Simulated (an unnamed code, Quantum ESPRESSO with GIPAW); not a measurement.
# BaAlF5: reducing one 19F shielding tensor by hand

A GIPAW calculation (PBEsol, plane-wave PAW, Quantum ESPRESSO with GIPAW in a patched development version; no macroscopic shape term) gives this shielding tensor, in ppm and Cartesian axes, for one F site of BaAlF5 (atom 25; bound to AlBa2; site symmetry 1):

```
    225.86      -16.42       38.38
    -17.95      228.42      -11.53
     38.05      -10.71      279.46
```

The cell is the P2_12_12_1 form of a database entry, atoms relaxed, static and at 0 K, with no spin-orbit coupling beside its heavy atoms.

Reference lines, from the same functional and files: 19F: δ = (90.6 − σ) / 1.258, zero at CFCl3, fitted to 14 measured values, from BaF2, BaLiF3, CdF2, InF3, K3YF6, KF, LiF, MgF2 and NaF and others, with a scatter of 7.1 ppm r.m.s. (CaF2, LaF3 and ScF3 fall off this line, as semilocal functionals put their cations' empty d or f shells too low, and are left out), on σ without the shape term. Kinds of site that fitted badly were split off after the misses were seen, so the scatter is that of the points kept.

**Task.** Find the isotropic shielding, the principal values, span and skew, and the reduced anisotropy and asymmetry, and turn them into shifts.

1. The isotropic value is a third of the trace: (225.86 + 228.42 + 279.46) / 3 = 244.6 ppm.

2. Line positions depend to first order on the symmetric part alone, (σ + σᵀ)/2. The antisymmetric part, at most 0.8 ppm here, drops out. Less the isotropic value, the symmetric part is

```
    -18.72      -17.19       38.22
    -17.19      -16.16      -11.12
     38.22      -11.12       34.88
```

3. For this traceless matrix D, let p = tr(D²)/6 = 931.2 and q = det(D)/2 = 20386. With φ = arccos(q / p^(3/2)) / 3 = 14.72°, the eigenvalues are 2√p cos(φ + 120°·m): 59.0, -16.1 and -42.9. So σ11 = 201.6, σ22 = 228.5 and σ33 = 303.6 ppm.

4. Span Ω = σ33 − σ11 = 102.0 ppm. Skew κ = 3(σ_iso − σ22)/Ω = 0.47.

5. In the Haeberlen order, zz is the value farthest from σ_iso (303.6), yy the nearest (228.5). The reduced anisotropy is σ_zz − σ_iso = 59.0 ppm and η = (σ_yy − σ_xx)/(σ_zz − σ_iso) = 0.45.

6. On the shift scale δ = (90.6 − σ) / 1.258: δ_iso = -122.5 ppm, δ11 = -88.3, δ22 = -109.7, δ33 = -169.4 ppm. From the shielding alone, a static powder pattern of a rigid site has its edges at δ11 and δ33 and its peak at δ22; dipolar couplings among these abundant spins would blur it. The line's scatter, 7.1 ppm, is the least error to expect on δ_iso. The slope was fitted to isotropic values, so its use on principal values is an assumption.

Wall times in the study that this comes from, which may hold more runs than are used here (PBEsol, BaAlF5, 28 atoms, k-mesh 3×3×1, cutoff 55 Ry), all on 4 MPI ranks of Arm Neoverse V1, shared host:

| program | run | wall time |
| --- | --- | --- |
| Quantum ESPRESSO's pw.x | SCF | 2.3 min |
| Quantum ESPRESSO's gipaw.x | NMR shieldings | 28 min |

Each time is that of one step. Some steps read the files of earlier runs, which need not all be listed here.

[Banner, clock, file and message-heading lines were taken out of the pw.x and gipaw.x logs.]

[Logs are printed without paths, hosts, clocks, repeated set-up lines and the standing remarks that a program may print on its own settings, such as how far it seeks lower states.]

[Hosts, paths, dates, database ids (printed as entryN), source tags and the programs' standing remarks are cut or masked in the printed files.]

[This study's Quantum ESPRESSO runs used a patched development version (8.0dev).]
